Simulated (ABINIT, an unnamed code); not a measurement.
## NbC (Niobocarbide): heat capacity C_V against temperature, fitted and tested on a withheld row

System: NbC (Niobocarbide), 1 Nb and 1 C in the cell, space group Fm-3m. Cell as run: a = 3.172, b = 3.172, c = 3.172 Å, angles 60.0, 60.0, 60.0°, 2 atoms.

Method: DFT PBE, scalar-relativistic, plane waves, PseudoDojo norm-conserving pseudopotentials (ABINIT 10.8.3). Settings shared by all rows: cutoff 37 Ha, 12×12×12 k-mesh, nonlocal form Legendre, Gaussian occupations, smearing width 0.01 Ha, 4×4×4 q-mesh, DOS mesh 17×17×17. The electron-phonon coupling of NbC (Niobocarbide) is intermediate, λ = 0.95 with ω_log = 292 K, which gives an estimated Tc of 16 K at μ* = 0.13; the meshes were not tested. The base run prints -0.57 GPa, mostly the error of a finite basis; the relaxation, with a smoothed and higher cutoff, had brought the cell to rest. λ is 0.95 by tetrahedra on the dense mesh and 0.83 by the unnamed code's sums without a broadening; neither is converged in the meshes. The cutoff lies under the value recommended for these files.

Harmonic thermodynamic functions per atom, summed over the density of states scaled to three modes an atom; melting is ignored.

The table, with one value held back:

| temperature (K) | heat capacity C_V (J/mol-atom/K) |
| --- | --- |
| 0 | 0.00 |
| 50 | 2.34 |
| 100 | 7.77 |
| 200 | 14.57 |
| 300 | 18.73 |
| 400 | 20.98 |
| 500 | 22.25 |
| 600 | ? |
| 700 | 23.49 |
| 800 | 23.81 |
| 900 | 24.04 |
| 1000 | 24.21 |

Choose a law, fit it, and give the withheld heat capacity C_V (temperature = 600 K).

**Law.** At high temperature the harmonic heat capacity approaches 3R as C_V = 3R (1 − Θ²/20T²), a straight line in 1/T², with Θ the second-moment Debye temperature. Only rows above 0.85 × 3R are used. In symbols, C_V = c0 + c1 (10⁴/T²), with heat capacity C_V in J/mol-atom/K.

**Fit.** Least squares on 5 rows: the means are 0.0196758 for 10⁴/T² and 23.56 for the value; the sums about the means are Sxx = 5.7737e-4 and Sxy = -0.0374962. So c1 = Sxy/Sxx = -64.9437 and c0 = 23.56 − c1 × 0.0196758 = 24.8378.

| temperature (K) | 10⁴/T² | computed | fit | computed − fit |
| --- | --- | --- | --- | --- |
| 500 | 0.04 | 22.25 | 22.240 | 0.010 |
| 700 | 0.020408 | 23.49 | 23.512 | -0.022 |
| 800 | 0.015625 | 23.81 | 23.823 | -0.013 |
| 900 | 0.012346 | 24.04 | 24.036 | 0.004 |
| 1000 | 0.01 | 24.21 | 24.188 | 0.022 |

The intercept, 24.84, stands against 3R = 24.94 J/(mol K). From the slope, Θ = √(−20 × 10⁴ c1 / c0) = 723 K. The 1/T⁴ term that the line leaves out flattens the slope, so this Θ is somewhat low.

**Prediction.** At temperature = 600 K, 10⁴/T² = 0.027778, so the law predicts 23.034 J/mol-atom/K. The computed value is 23.00 J/mol-atom/K, 0.034 below the prediction (0.1 % of it). The row lies between fitted rows, so this is an interpolation. The miss is 2.1 times the rms residual of the fit, 0.016.

Measured cost of this study's runs, whether or not they are used above (ABINIT, PBE, NbC, 2 atoms, k-mesh 12×12×12, cutoff 37 Ha), on shared hosts:

| run | q-mesh | hardware | wall time |
| --- | --- | --- | --- |
| single point | – | 16 MPI ranks of Arm Neoverse V2 | 6.7 s |
| phonons by linear response | 4×4×4 | 16 MPI ranks of Arm Neoverse V2 | 32 min |
| phonon density of states | 4×4×4 | 1 thread of Arm Neoverse V2 | 0.95 s |

Each time is that of one step. Some steps read the files of earlier runs, which need not all be listed here.

[Hosts, paths, dates, database ids (printed as entryN), source tags and the programs' standing remarks are cut or masked in the printed files.]
